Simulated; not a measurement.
## Phonons of Sr3SnO (Pm-3m) against volume

Wanted: mode Grüneisen parameters of Sr3SnO (Pm-3m).

Method: DFT PBEsol, scalar-relativistic, plane waves, PAW; PAW set soft_1.

This is a report of a sequence of runs, with most program output left out.

## 1. The structure

Symmetry: Pm-3m, No. 221, cubic system. The conventional cell has a = 5.092 Å, b = 5.092 Å, c = 5.092 Å, α = 90.00°, β = 90.00°, γ = 90.00°. Nearest to Sr lie 2 O at 2.55 Å. Sn has 12 Sr at 3.60 Å nearest. Nearest to O lie 6 Sr at 2.55 Å. Farther neighbours and most contacts between anions are not listed.

## 2. Response at finite wavevector

The cell comes from relaxations at this level that are not shown. Stability and thermal properties need the whole zone. Linear response on a 2×2×2 q mesh gives force constants as far as a supercell of that size would.

input.yaml reads:

```yaml
crystal:
  lattice:
    - [5.0921117867, 0.0, 0.0]
    - [0.0, 5.0921117867, 0.0]
    - [0.0, 0.0, 5.0921117867]
  atoms:
    - { symbol: Sr, position: [0.0, 0.5, 0.5] }
    - { symbol: Sr, position: [0.5, 0.0, 0.5] }
    - { symbol: Sr, position: [0.5, 0.5, 0.0] }
    - { symbol: Sn, position: [0.0, 0.0, 0.0] }
    - { symbol: O, position: [0.5, 0.5, 0.5] }
kpoints:
  mp_grid: { grid: [8, 8, 8] }
hamiltonian:
  xc: pbesol
  pseudopotentials: { kind: paw, paw: { folder: soft_1 }, xc_functional: pbe }
scf:
  occupations: { method: methfessel_paxton, width: 0.2 }
output:
  eigenvalues: true
phonons:
  method: dfpt
  qmesh: [2, 2, 2]
  temperatures: { t_max: 1000, t_step: 50 }
  qpath:
    path:
      - [[0.0, 0.0, 0.0], [0.0, 0.5, 0.0], [0.5, 0.5, 0.0], [0.0, 0.0, 0.0], [0.5, 0.5, 0.5], [0.0, 0.5, 0.0]]
      - [[0.5, 0.5, 0.5], [0.5, 0.5, 0.0]]
    npoints: 10
```

Launch:

```bash
dft run input.yaml --threads 4 --pin off --max-ram 10240MiB --backend cpu --events-out ev --progress --plain --runs-dir out
```

Run time: 4.5 min. Hardware: 4 threads of Arm Neoverse V2, shared host; peak memory 1.6 GiB; 18 min of CPU time.

This step gave:

```yaml
volume_per_atom: 26.41 Å³
gap_on_the_k_mesh: 0 eV
sum_rule_residual_before_enforcement: 9.33e-5 eV/Å²
lowest_frequency_on_the_path: 0 cm⁻¹
point_group: m-3m
highest_frequency_on_the_path_or_at_a_solved_wavevector: 345.9 cm⁻¹
mean_frequency: 139.8 cm⁻¹
debye_temperature_second_moment: 302 K
logarithmic_mean_frequency: 118.8 cm⁻¹
highest_optical_mode_at_the_zone_centre_no_lo_to_term: 246.7 cm⁻¹
lowest_optical_zone_centre_mode: 85.45 cm⁻¹
lowest_mode_on_the_q_mesh_acoustic_modes_at_gamma_apart: 29.8 cm⁻¹
zero_point_energy_per_atom: 26 meV
heat_capacity_at_300_k: 23.76 J/(mol atoms K)
vibrational_entropy_at_300_k: 39.58 J/(mol atoms K)
edges_of_the_widest_gap_between_branches_on_path_and_mesh: 218, 246.7 cm⁻¹
```

Frequencies (cm⁻¹) solved at each irreducible wavevector; negative means imaginary. Frequencies by wavevector, by row:

```
q in reciprocal lattice units  star  mode 1  mode 2  mode 3  mode 4  mode 13  mode 14  mode 15
                        0 0 0     1       0       0       0    85.5    246.7    246.7    246.7
                     0 0 -0.5     3    66.8    66.8    74.3    74.3    251.1    251.1    345.9
                  0 -0.5 -0.5     3    36.4    82.5    84.9    84.9    248.2      317      317
               -0.5 -0.5 -0.5     1    29.8    29.8    29.8    87.7    324.1    324.1    324.1
```

Symmetry leaves 4 wavevectors to solve. The lowest mode among them, the acoustic zeros apart, lies at q = (-0.5, -0.5, -0.5) and is real, 29.8 cm⁻¹.

## 3. Relaxing at another volume, volume ratio 0.97

The volume is scaled by 0.97 and held; symmetry leaves nothing to relax, so this is a single point. The modes can then be followed against volume.

input.yaml, the sections that differ from step 2:

```yaml
crystal:
  lattice:
    - [5.0406727973, 0.0, 0.0]
    - [0.0, 5.0406727973, 0.0]
    - [0.0, 0.0, 5.0406727973]
  atoms:
    - { symbol: Sr, position: [0.0, 0.5, 0.5] }
    - { symbol: Sr, position: [0.5, 0.0, 0.5] }
    - { symbol: Sr, position: [0.5, 0.5, 0.0] }
    - { symbol: Sn, position: [0.0, 0.0, 0.0] }
    - { symbol: O, position: [0.5, 0.5, 0.5] }
output:
  forces: true
  stress: true
  eigenvalues: true
# kpoints, hamiltonian, scf: as in step 2
# phonons: removed
```

Elapsed: 2.2 s, on 4 threads; peak memory 0.47 GiB; 8.2 s of CPU time.

This step gave:

| Quantity | Value |
| --- | --- |
| pressure | 1.588 GPa |
| volume per atom | 25.62 Å³ |

The run ends at a pressure of 1.59 GPa.

## 4. Phonons at the other volume, volume ratio 0.97

The phonons are repeated at this volume on the same k and q meshes.

input.yaml: that of step 3 with these lines changed.

```diff
@@ -19,4 +19,11 @@
 output:
-  forces: true
-  stress: true
   eigenvalues: true
+phonons:
+  method: dfpt
+  qmesh: [2, 2, 2]
+  temperatures: { t_max: 1000, t_step: 50 }
+  qpath:
+    path:
+      - [[0.0, 0.0, 0.0], [0.0, 0.5, 0.0], [0.5, 0.5, 0.0], [0.0, 0.0, 0.0], [0.5, 0.5, 0.5], [0.0, 0.5, 0.0]]
+      - [[0.5, 0.5, 0.5], [0.5, 0.5, 0.0]]
+    npoints: 10
```

Run time: 4.5 min. Hardware: 4 threads; peak memory 1.5 GiB.

This step gave:

```yaml
sum_rule_residual_before_enforcement: 4.55e-5 eV/Å²
highest_frequency_on_the_path_or_at_a_solved_wavevector: 360.1 cm⁻¹
mean_frequency: 146.6 cm⁻¹
debye_temperature_second_moment: 317 K
logarithmic_mean_frequency: 124.3 cm⁻¹
highest_optical_mode_at_the_zone_centre_no_lo_to_term: 263.1 cm⁻¹
lowest_optical_zone_centre_mode: 86.71 cm⁻¹
lowest_mode_on_the_q_mesh_acoustic_modes_at_gamma_apart: 32.23 cm⁻¹
zero_point_energy_per_atom: 27.27 meV
heat_capacity_at_300_k: 23.65 J/(mol atoms K)
vibrational_entropy_at_300_k: 38.51 J/(mol atoms K)
edges_of_the_widest_gap_between_branches_on_path_and_mesh: 226.6, 263 cm⁻¹
```

Frequencies (cm⁻¹) solved at each irreducible wavevector; negative means imaginary. Frequencies by wavevector, by row:

```
q in reciprocal lattice units  star  mode 1  mode 2  mode 3  mode 4  mode 13  mode 14  mode 15
                        0 0 0     1       0       0       0    86.7    263.1    263.1    263.1
                     0 0 -0.5     3    69.6    69.6    76.6    76.6      268      268    360.1
                  0 -0.5 -0.5     3    39.6    87.5    87.5    87.5    266.8    334.1    334.1
               -0.5 -0.5 -0.5     1    32.2    32.2    32.2    91.1    341.2    341.2    341.2
```

The highest optical mode at the zone centre (no LO-TO term) is 263.1 cm⁻¹, +16.3 cm⁻¹ against the base run.

## 5. Relaxing at another volume, volume ratio 1.03

The volume is scaled by 1.03 and held; symmetry leaves nothing to relax, so this is a single point. The modes can then be followed against volume.

input.yaml, the sections that differ from step 4:

```yaml
crystal:
  lattice:
    - [5.1425320142, 0.0, 0.0]
    - [0.0, 5.1425320142, 0.0]
    - [0.0, 0.0, 5.1425320142]
  atoms:
    - { symbol: Sr, position: [0.0, 0.5, 0.5] }
    - { symbol: Sr, position: [0.5, 0.0, 0.5] }
    - { symbol: Sr, position: [0.5, 0.5, 0.0] }
    - { symbol: Sn, position: [0.0, 0.0, 0.0] }
    - { symbol: O, position: [0.5, 0.5, 0.5] }
output:
  forces: true
  stress: true
  eigenvalues: true
# kpoints, hamiltonian, scf: as in step 4
# phonons: removed
```

Run time: 2.6 s. Hardware: 4 threads; peak memory 0.48 GiB.

Numbers from this step:

| Item | Value |
| --- | --- |
| pressure | -1.351 GPa |
| volume per atom | 27.20 Å³ |

The run ends at a pressure of -1.35 GPa.

## 6. Phonons at the other volume, volume ratio 1.03

input.yaml: that of step 5 with these lines changed.

```diff
@@ -19,4 +19,11 @@
 output:
-  forces: true
-  stress: true
   eigenvalues: true
+phonons:
+  method: dfpt
+  qmesh: [2, 2, 2]
+  temperatures: { t_max: 1000, t_step: 50 }
+  qpath:
+    path:
+      - [[0.0, 0.0, 0.0], [0.0, 0.5, 0.0], [0.5, 0.5, 0.0], [0.0, 0.0, 0.0], [0.5, 0.5, 0.5], [0.0, 0.5, 0.0]]
+      - [[0.5, 0.5, 0.5], [0.5, 0.5, 0.0]]
+    npoints: 10
```

Run time: 4.7 min. Hardware: 4 threads; peak memory 1.6 GiB; 18 min of CPU time.

Numbers from this step:

| Item | Value |
| --- | --- |
| sum-rule residual before enforcement | 7.91e-5 eV/Å² |
| highest frequency on the path or at a solved wavevector | 332.4 cm⁻¹ |
| mean frequency | 133.2 cm⁻¹ |
| Debye temperature (second moment) | 287 K |
| logarithmic mean frequency | 113.3 cm⁻¹ |
| highest optical mode at the zone centre (no LO-TO term) | 232.4 cm⁻¹ |
| lowest optical zone-centre mode | 79.41 cm⁻¹ |
| lowest mode on the q mesh (acoustic modes at Γ apart) | 27.34 cm⁻¹ |
| zero-point energy per atom | 24.77 meV |
| heat capacity at 300 K | 23.87 J/(mol atoms K) |
| vibrational entropy at 300 K | 40.71 J/(mol atoms K) |
| edges of the widest gap between branches, on path and mesh | 210, 230.9 cm⁻¹ |

The highest optical mode at the zone centre (no LO-TO term) is 232.4 cm⁻¹, -14.4 cm⁻¹ against the base run.

## 7. Grüneisen parameters

The Grüneisen parameter of a mode is minus the logarithmic change of its frequency with volume, −d ln ω / d ln V; weighted by heat capacity it gives the expansion.

Numbers from this step:

```yaml
bulk_modulus: 49 GPa
```

Phonon branches along the path, in cm⁻¹:

```
    point  branch 1  branch 2  branch 3  branch 4  branch 12  branch 13  branch 14  branch 15
        Γ         0         0         0        86        160        247        247        247
  halfway        43        43        67        82        160        249        249        300
        X        67        67        74        74        157        251        251        346
  halfway        55        74        78        80        181        250        286        332
        M        36        82        85        85        194        248        317        317
  halfway        46        59        73        84        175        249        293        293
        Γ         0         0         0        86        160        247        247        247
  halfway        53        53        60        86        188        290        290        290
        R        30        30        30        88        218        324        324        324
  halfway        49        60        63        85        196        287        288        326
        X        67        67        74        74        157        251        251        346
jump to R        30        30        30        88        218        324        324        324
  halfway        33        57        57        85        207        288        320        320
        M        36        82        85        85        194        248        317        317
```

The same for volume x 0.97:

```
point  branch 1  branch 2  branch 3  branch 4  branch 12  branch 13  branch 14  branch 15
    Γ         0         0         0        87        166        263        263        263
    X        70        70        77        77        165        268        268        360
    M        40        88        88        88        202        267        334        334
    Γ         0         0         0        87        166        263        263        263
    R        32        32        32        91        227        341        341        341
    X        70        70        77        77        165        268        268        360
    R        32        32        32        91        227        341        341        341
    M        40        88        88        88        202        267        334        334
```

The same for volume x 1.03:

```
point  branch 1  branch 2  branch 3  branch 4  branch 12  branch 13  branch 14  branch 15
    Γ         0         0         0        79        152        232        232        232
    X        64        64        72        72        149        236        236        332
    M        33        78        82        82        186        231        301        301
    Γ         0         0         0        79        152        232        232        232
    R        27        27        27        84        210        308        308        308
    X        64        64        72        72        149        236        236        332
    R        27        27        27        84        210        308        308        308
    M        33        78        82        82        186        231        301        301
```

Mode Grueneisen parameter -dln(w)/dln(V), modes matched by rank; at Γ the acoustic branches take the value of a neighbouring point of the path. The mode Grüneisen parameters at the labelled points ():

```
    point  branch 1  branch 2  branch 3  branch 4  branch 12  branch 13  branch 14  branch 15
        Γ      0.54      0.54      1.82      1.47       1.45       2.06       2.06       2.06
  halfway      0.85      0.85      1.65      1.48       1.69       2.10       2.10       1.55
        X      1.37      1.37      1.10      1.10       1.70       2.13       2.13       1.33
  halfway      1.64      1.65      1.41      1.10       1.36       2.27       1.88       1.53
        M      2.89      1.98      1.06      1.06       1.34       2.41       1.76       1.76
  halfway      2.12      0.82      1.04      1.63       1.40       2.18       1.72       1.70
        Γ      2.12      0.64      1.30      1.47       1.45       2.06       2.06       2.06
  halfway      1.89      1.89      1.14      1.79       1.25       1.80       1.80       1.82
        R      2.75      2.75      2.75      1.31       1.27       1.72       1.72       1.72
  halfway      1.69      1.70      1.43      1.37       1.24       1.92       1.91       1.63
        X      1.37      1.37      1.10      1.10       1.70       2.13       2.13       1.33
jump to R      2.75      2.75      2.75      1.31       1.27       1.72       1.72       1.72
  halfway      2.86      1.44      1.44      1.64       1.25       1.95       1.74       1.74
        M      2.89      1.98      1.06      1.06       1.34       2.41       1.76       1.76
```

(dS/dlnV)/C_V. Table of thermodynamic Grueneisen parameter by temperature:

```
temperature (K)  thermodynamic Grueneisen parameter
             50                                1.51
            100                                1.51
            150                                1.53
            200                                1.53
            250                                1.54
            300                                1.54
            350                                1.54
            400                                1.54
            450                                1.54
            500                                1.54
            550                                1.54
            600                                1.54
            650                                1.54
            700                                1.54
            750                                1.54
            800                                1.54
            850                                1.54
            900                                1.54
            950                                1.54
           1000                                1.55
```

Gamma C_V/(B V) at the static volume. The volume expansion by temperature:

```
temperature (K)  volume expansion (1e-6/K)
             50                       20.6
            100                       34.8
            150                       41.1
            200                       44.3
            250                       46.0
            300                       47.0
            350                       47.6
            400                       48.0
            450                       48.3
            500                       48.5
            550                       48.7
            600                       48.8
            650                       48.9
            700                       49.0
            750                       49.0
            800                       49.1
            850                       49.1
            900                       49.2
            950                       49.2
           1000                       49.2
```

## 8. Outcome

| Property | Result |
| --- | --- |
| bulk modulus | 49 GPa |
| thermodynamic Grüneisen parameter at 300 K | 1.54 |
| volume expansion at 300 K, estimated | 46.95 × 10⁻⁶ K⁻¹ |

By this estimate the volume grows by 47.0 × 10⁻⁶ per kelvin at 300 K. The highest optical mode at Γ goes from 263 to 232 cm⁻¹ as the cell grows, a Grüneisen parameter of 2.07. Mode parameters on the path run from 0.54 to 3.0, with a median of 1.5. Branches are matched by rank, so values near crossings are rough. The expansion is the Grüneisen estimate at the static volume, with the static bulk modulus. With no gap, or one that is small against the smearing, the frequencies hang on the k mesh and the smearing, most of all near Kohn anomalies. Spin-orbit coupling is left out, which can matter for the heavy elements here. The PAW files were made for PBE and serve the other functionals too.

[Logs are printed without paths, hosts, clocks, repeated set-up lines and the standing remarks that a program may print on its own settings, such as how far it seeks lower states.]

[Hosts, paths, dates, database ids (printed as entryN), source tags and the programs' standing remarks are cut or masked in the printed files.]
